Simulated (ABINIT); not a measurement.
# ZnSe (Stilleite): making up for missing bands

Can a closure trick stand in for empty bands in GW on ZnSe (Stilleite)?

Method: PBE and many-body steps on it, plane waves, in ABINIT 10.8.3.

## (1) The starting structure

The structure is cubic, space group F-43m (No. 216). The conventional cell has a = 5.668 Å, b = 5.668 Å, c = 5.668 Å, α = 90.00°, β = 90.00°, γ = 90.00°. Nearest to Zn lie 4 Se at 2.45 Å. Nearest to Se lie 4 Zn at 2.45 Å. Farther neighbours and most contacts between anions are not listed.

The cell and positions come from the Crystallography Open Database and are kept as given unless a step says otherwise.

## (2) Empty states on the mesh, 4×4×4 mesh, 161 bands

This step: ABINIT 10.8.3; DFT, PBE, plane waves, norm-conserving pseudopotentials.

The sums over transitions need many empty states on a uniform mesh; this step solves for them.

Contents of run.abi:

```
acell 3*1.0 Angstrom
rprim 
  -0.000000000000 2.833800000000 2.833800000000
  2.833800000000 -0.000000000000 2.833800000000
  2.833800000000 2.833800000000 0.000000000000
ntypat 2
znucl 30 34
natom 2
typat 1 2
xred 
  0.000000000000 0.000000000000 0.000000000000
  0.250000000000 0.250000000000 0.250000000000
pp_dirpath "pseudos"
pseudos "Zn.upf, Se.upf"
ecut 39
ngkpt 4 4 4
nshiftk 1
shiftk 0 0 0
kptopt 1
chksymbreak 0
irdden 1
istwfk *1
nband 161
prtvol 0
optdriver 6
gwr_task "HDIAGO"
paral_kgb 0
occopt 1
indata_prefix "in"
outdata_prefix "out"
tmpdata_prefix "tmp"
```

Launch:

```sh
> OMP_NUM_THREADS=1 mpirun -n 4 abinit run.abi > log
```

The log of the run:

```text
.Version 10.8.3 of ABINIT. v10.8.2 released Aug 2026.

 Symmetries : space group F-4 3 m (#216); Bravais cF (face-center cubic)
[... echo of the input left out ...]
== DATASET  1 ==================================================================
-   mpi_nproc: 4, omp_nthreads: 1 (-1 if OMP is not activated)

--- !DatasetInfo
iteration_state: {dtset: 1, }
dimensions: {natom: 2, nkpt: 8, mband: 161, nsppol: 1, nspinor: 1, nspden: 1, mpw: 3591, }
cutoff_energies: {ecut:  39.0, pawecutdg:  -1.0, }
[...]
Direct band gap semiconductor
 Fundamental gap:     1.288 (eV)
   VBM:     3.405 (eV) at k: [ 0.0000E+00,  0.0000E+00,  0.0000E+00]
   CBM:     4.693 (eV) at k: [ 0.0000E+00,  0.0000E+00,  0.0000E+00]
 Direct gap:         1.288 (eV) at k: [ 0.0000E+00,  0.0000E+00,  0.0000E+00]

== END DATASET(S) ==============================================================
================================================================================

 -outvars: echo values of variables after computation  --------
           etotal      0.0000000000E+00
            nband         161
             nkpt           8
          spgroup         216
 [... the other variables as echoed above ...]

 Calculation completed.
```

It took 69 s on 4 MPI ranks of Arm Neoverse V1, shared host; peak memory 3 GiB; 4.6 min of CPU time.

Numbers from this step:

```
gap                                                           : 1.288 eV
k of the valence top                                          : 0, 0, 0
k of the conduction bottom                                    : 0, 0, 0
least direct gap                                              : 1.288 eV
k points computed                                             : 8
lowest point of the top converged band, above the valence top : 110.4414 eV
```

On this mesh the gap is 1.288 eV.

The density comes from a self-consistent run that is not shown.

## (3) Screening, 4×4×4 mesh, 153 bands, screening to 190.5 eV

The RPA dielectric matrix is built and inverted for each q.

This step: RPA screening on PBE, plane waves, norm-conserving pseudopotentials.

run.abi: that of step 2 with these lines changed.

```diff
@@ -20,10 +20,11 @@
 chksymbreak 0
-irdden 1
 istwfk *1
-nband 161
-prtvol 0
-optdriver 6
-gwr_task "HDIAGO"
-paral_kgb 0
 occopt 1
+irdwfk 1
+optdriver 3
+nband 153
+ecuteps 7
+inclvkb 2
+awtr 1
+symchi 1
 indata_prefix "in"
```

The log of the run:

```text
.Version 10.8.3 of ABINIT. v10.8.2 released Aug 2026.

 Symmetries : space group F-4 3 m (#216); Bravais cF (face-center cubic)
[... echo of the input left out ...]
== DATASET  1 ==================================================================
-   mpi_nproc: 4, omp_nthreads: 1 (-1 if OMP is not activated)

--- !DatasetInfo
iteration_state: {dtset: 1, }
dimensions: {natom: 2, nkpt: 8, mband: 153, nsppol: 1, nspinor: 1, nspden: 1, mpw: 3591, }
cutoff_energies: {ecut:  39.0, pawecutdg:  -1.0, }
electrons: {nelect:   3.60000000E+01, charge:   0.00000000E+00, occopt:   1.00000000E+00, tsmear:   1.00000000E-02, }

 SCREENING: Calculation of the susceptibility and dielectric matrices

 Based on a program developped by R.W. Godby, V. Olevano, G. Onida, and L. Reining.
 Incorporated in ABINIT by V. Olevano, G.-M. Rignanese, and M. Torrent.
.Using double precision arithmetic ; gwpc =  8

[... cell and pseudopotentials left out ...]
--------------------------------------------------------------------------------

 ==== K-mesh for the wavefunctions ====
 Number of points in the irreducible wedge :     8
[... list of points left out ...]
 Together with 24 symmetry operations and time-reversal symmetry
 yields    64 points in the full Brillouin Zone.

 ==== Q-mesh for the screening function ====
 Number of points in the irreducible wedge :     8
[... list of points left out ...]
 Together with 24 symmetry operations and time-reversal symmetry
 yields    64 points in the full Brillouin Zone.

 setmesh: FFT mesh size selected  =    32x   32x   32
          total number of points  =        32768

 vcoul_init : cutoff-mode = AUXILIARY_FUNCTION
 q-points for optical limit:   1
     1)      0.000010    0.000020    0.000030

- screening: taking advantage of time-reversal symmetry
- Maximum band index for partially occupied states nbvw = 18
- Remaining bands to be divided among processors   nbcw = 135
- Number of bands treated by each node ~33

 Number of electrons calculated from density =   36.0000; Expected =   36.0000
 average of density, n =  0.117211
 r_s =    1.2676
 omega_plasma =   33.0248 [eV]

 calculating chi0 at frequencies [eV] :
  1    0.000000E+00    0.000000E+00
  2    0.000000E+00    3.302477E+01

--------------------------------------------------------------------------------
  q-point number  1        q = ( 0.000000, 0.000000, 0.000000) [r.l.u.]
--------------------------------------------------------------------------------
[... chi0 elements left out ...]
 For q-point:  0.000010 0.000020 0.000030
  dielectric constant =  14.0448
  dielectric constant without local fields =  15.0042

  Average fulfillment of the sum rule on Im[epsilon] for q-point    1 :     57.71  [%]
[... wings left out ...]
  q-point number  2        q = ( 0.250000, 0.000000, 0.000000) [r.l.u.]
--------------------------------------------------------------------------------
[... chi0 elements left out ...]
  Average fulfillment of the sum rule on Im[epsilon] for q-point    2 :     69.26  [%]

 [... 6 further q-points ...]
```

Run time: 67 s. Hardware: 4 MPI ranks; peak memory 1.3 GiB.

Numbers from this step:

* ε∞ with local fields, on this mesh, along the program's q direction: 14.04
* the same without local fields: 15.00
* plasma frequency: 33.02 eV
* plane waves in the screening matrix: 283

Local fields lower ε∞ by 6 %. On a Γ-centred mesh this coarse the value itself is usually too large, while a short band sum pulls it down.

## (4) 153 bands

The self-energy is evaluated for the states that the input lists, and the levels follow from it, in one-shot runs by the linearised quasiparticle equation.

This step: G0W0 on PBE, plane waves, norm-conserving pseudopotentials.

run.abi: that of step 3 with these lines changed.

```diff
@@ -23,8 +23,15 @@
 irdwfk 1
-optdriver 3
+optdriver 4
 nband 153
+gwcalctyp 0
+ecutsigx 39
+symsigma 1
+nkptgw 1
+kptgw 
+  0.0000000000 0.0000000000 0.0000000000
+bdgw 
+  16 22
 ecuteps 7
-inclvkb 2
-awtr 1
-symchi 1
+irdscr 1
+ppmodel 1
 indata_prefix "in"
```

The log of the run:

```text
.Version 10.8.3 of ABINIT. v10.8.2 released Aug 2026.

 Symmetries : space group F-4 3 m (#216); Bravais cF (face-center cubic)
[... echo of the input left out ...]
== DATASET  1 ==================================================================
-   mpi_nproc: 4, omp_nthreads: 1 (-1 if OMP is not activated)

--- !DatasetInfo
iteration_state: {dtset: 1, }
dimensions: {natom: 2, nkpt: 8, mband: 153, nsppol: 1, nspinor: 1, nspden: 1, mpw: 3591, }
cutoff_energies: {ecut:  39.0, pawecutdg:  -1.0, }
electrons: {nelect:   3.60000000E+01, charge:   0.00000000E+00, occopt:   1.00000000E+00, tsmear:   1.00000000E-02, }

 SIGMA: Calculation of the GW corrections

 Based on a program developped by R.W. Godby, V. Olevano, G. Onida, and L. Reining.
 Incorporated in ABINIT by V. Olevano, G.-M. Rignanese, and M. Torrent.
.Using double precision arithmetic ; gwpc =  8

[... cell and pseudopotentials left out ...]
--------------------------------------------------------------------------------

 ==== K-mesh for the wavefunctions ====
 Number of points in the irreducible wedge :     8
[... list of points left out ...]
 Together with 24 symmetry operations and time-reversal symmetry
 yields    64 points in the full Brillouin Zone.

 ==== Q-mesh for screening function ====
 Number of points in the irreducible wedge :     8
[... list of points left out ...]
 Together with 24 symmetry operations and time-reversal symmetry
 yields    64 points in the full Brillouin Zone.

 vcoul_init : cutoff-mode = AUXILIARY_FUNCTION
 q-points for optical limit:   1
     1)      0.000010    0.000020    0.000030
 setmesh: FFT mesh size selected  =    45x   45x   45
          total number of points  =        91125

 Number of electrons calculated from density =   36.0000; Expected =   36.0000
 average of density, n =  0.117211
 r_s =    1.2676
 omega_plasma =   33.0248 [eV]

 === KS Band Gaps ===
  >>>> For spin  1
   Minimum direct gap =   1.2881 [eV], located at k-point      :   0.0000  0.0000  0.0000
   Fundamental gap    =   1.2881 [eV], Top of valence bands at :   0.0000  0.0000  0.0000
                                       Bottom of conduction at :   0.0000  0.0000  0.0000
 SIGMA fundamental parameters:
 PLASMON POLE MODEL  1
 number of plane-waves for SigmaX                 3527
 number of plane-waves for SigmaC and W            283
 number of plane-waves for wavefunctions          3527
 number of bands                                   153
 number of independent spin polarizations            1
 number of spinorial components                      1
 number of k-points in IBZ                           8
 number of q-points in IBZ                           8
 number of symmetry operations                      24
 number of k-points in BZ                           64
 number of q-points in BZ                           64
 number of frequencies for dSigma/dE                 9
 frequency step for dSigma/dE [eV]                0.25
 number of omega for Sigma on real axis              0
 max omega for Sigma on real axis  [eV]           0.00
 zcut for avoiding poles [eV]                     0.10

 EPSILON^-1 parameters (SCR file):
 dimension of the eps^-1 matrix on file            283
 dimension of the eps^-1 matrix used               283
 number of plane-waves for wavefunctions          3527
 number of bands                                   153
 number of q-points in IBZ                           8
 number of frequencies                               2
 number of real frequencies                          1
 number of imag frequencies                          1

 matrix elements of self-energy operator (all in [eV])

 Perturbative Calculation

--- !SelfEnergy_ee
iteration_state: {dtset: 1, }
kpoint     : [   0.000,    0.000,    0.000, ]
spin       : 1
KS_gap     :    1.288
QP_gap     :    2.521
Delta_QP_KS:    1.233
data: !SigmaeeData |
     Band     E0 <VxcDFT>   SigX SigC(E0)      Z dSigC/dE  Sig(E)    E-E0       E
       16   3.405 -16.589 -20.446   2.207   0.799  -0.251 -17.908  -1.319   2.086
       17   3.405 -16.589 -20.446   2.207   0.799  -0.251 -17.908  -1.319   2.086
       18   3.405 -16.589 -20.446   2.207   0.799  -0.251 -17.908  -1.319   2.086
       19   4.693 -12.624  -8.875  -3.855   0.815  -0.226 -12.710  -0.086   4.607
       20   9.220 -10.891  -5.994  -4.454   0.813  -0.230 -10.531   0.360   9.580
       21   9.220 -10.891  -5.994  -4.454   0.813  -0.230 -10.531   0.360   9.580
       22   9.220 -10.891  -5.994  -4.454   0.813  -0.230 -10.531   0.360   9.580

== END DATASET(S) ==============================================================
================================================================================

 -outvars: echo values of variables after computation  --------
           etotal      0.0000000000E+00
            nband         153
             nkpt           8
          spgroup         216
 [... the other variables as echoed above ...]

 Calculation completed.
```

It took 12 s on 4 MPI ranks; peak memory 1 GiB.

Numbers from this step:

```
G0W0 gap on the points computed              : 2.521 eV
starting gap on the mesh                     : 1.288 eV
k of the valence top                         : 0, 0, 0
k of the conduction bottom                   : 0, 0, 0
Z at the valence top                         : 0.799
Z at the conduction bottom                   : 0.815
least direct G0W0 gap on the computed points : 2.521 eV
```

The gap on the mesh goes from 1.29 eV to 2.52 eV, a correction of +1.23 eV.

## (5) Screening, 4×4×4 mesh, 30 bands, screening to 190.5 eV

This step: RPA screening on PBE, plane waves, norm-conserving pseudopotentials.

run.abi: that of step 4 with these lines changed.

```diff
@@ -23,15 +23,8 @@
 irdwfk 1
-optdriver 4
-nband 153
-gwcalctyp 0
-ecutsigx 39
-symsigma 1
-nkptgw 1
-kptgw 
-  0.0000000000 0.0000000000 0.0000000000
-bdgw 
-  16 22
+optdriver 3
+nband 30
 ecuteps 7
-irdscr 1
-ppmodel 1
+inclvkb 2
+awtr 1
+symchi 1
 indata_prefix "in"
```

The log of the run:

```text
.Version 10.8.3 of ABINIT. v10.8.2 released Aug 2026.

 Symmetries : space group F-4 3 m (#216); Bravais cF (face-center cubic)
[... echo of the input left out ...]
== DATASET  1 ==================================================================
-   mpi_nproc: 4, omp_nthreads: 1 (-1 if OMP is not activated)

--- !DatasetInfo
iteration_state: {dtset: 1, }
dimensions: {natom: 2, nkpt: 8, mband: 30, nsppol: 1, nspinor: 1, nspden: 1, mpw: 3591, }
cutoff_energies: {ecut:  39.0, pawecutdg:  -1.0, }
electrons: {nelect:   3.60000000E+01, charge:   0.00000000E+00, occopt:   1.00000000E+00, tsmear:   1.00000000E-02, }

 SCREENING: Calculation of the susceptibility and dielectric matrices

 Based on a program developped by R.W. Godby, V. Olevano, G. Onida, and L. Reining.
 Incorporated in ABINIT by V. Olevano, G.-M. Rignanese, and M. Torrent.
.Using double precision arithmetic ; gwpc =  8

[... cell and pseudopotentials left out ...]
--------------------------------------------------------------------------------

 ==== K-mesh for the wavefunctions ====
 Number of points in the irreducible wedge :     8
[... list of points left out ...]
 Together with 24 symmetry operations and time-reversal symmetry
 yields    64 points in the full Brillouin Zone.

 ==== Q-mesh for the screening function ====
 Number of points in the irreducible wedge :     8
[... list of points left out ...]
 Together with 24 symmetry operations and time-reversal symmetry
 yields    64 points in the full Brillouin Zone.

 setmesh: FFT mesh size selected  =    32x   32x   32
          total number of points  =        32768

 vcoul_init : cutoff-mode = AUXILIARY_FUNCTION
 q-points for optical limit:   1
     1)      0.000010    0.000020    0.000030

- screening: taking advantage of time-reversal symmetry
- Maximum band index for partially occupied states nbvw = 18
- Remaining bands to be divided among processors   nbcw = 12
- Number of bands treated by each node ~3

 Number of electrons calculated from density =   36.0000; Expected =   36.0000
 average of density, n =  0.117211
 r_s =    1.2676
 omega_plasma =   33.0248 [eV]

 calculating chi0 at frequencies [eV] :
  1    0.000000E+00    0.000000E+00
  2    0.000000E+00    3.302477E+01

--------------------------------------------------------------------------------
  q-point number  1        q = ( 0.000000, 0.000000, 0.000000) [r.l.u.]
--------------------------------------------------------------------------------
[... chi0 elements left out ...]
 For q-point:  0.000010 0.000020 0.000030
  dielectric constant =  13.8231
  dielectric constant without local fields =  14.8999

  Average fulfillment of the sum rule on Im[epsilon] for q-point    1 :     11.60  [%]
[... wings left out ...]
  q-point number  2        q = ( 0.250000, 0.000000, 0.000000) [r.l.u.]
--------------------------------------------------------------------------------
[... chi0 elements left out ...]
  Average fulfillment of the sum rule on Im[epsilon] for q-point    2 :     23.16  [%]

 [... 6 further q-points ...]
```

Elapsed: 8.7 s, on 4 MPI ranks; peak memory 0.71 GiB.

Numbers from this step:

```
ε∞ with local fields, on this mesh, along the program's q direction : 13.82
the same without local fields                                       : 14.90
plasma frequency                                                    : 33.02 eV
plane waves in the screening matrix                                 : 283
```

(Part 1 of 2 ends here.)

[Paths, hosts, dates, memory and timing lines, banners, echoed tables and standing remarks are left out of the program output.]

[Logs are printed without paths, hosts, clocks, repeated set-up lines and the standing remarks that a program may print on its own settings, such as how far it seeks lower states.]

[Runs of the session that timed out or met a known fault of the program may be left out.]

[Hosts, paths, dates, database ids (printed as entryN), source tags and the programs' standing remarks are cut or masked in the printed files.]

[G0W0 gaps are taken among the corrected bands and points alone; a level outside them can change the order at an edge.]

[Where the unnamed code stands beside ABINIT at settings called matched, ABINIT's density can come from a denser mesh and the files from another edition; pairs whose starting gaps differed by over 0.03 eV were left out, so agreement reads better than it is.]
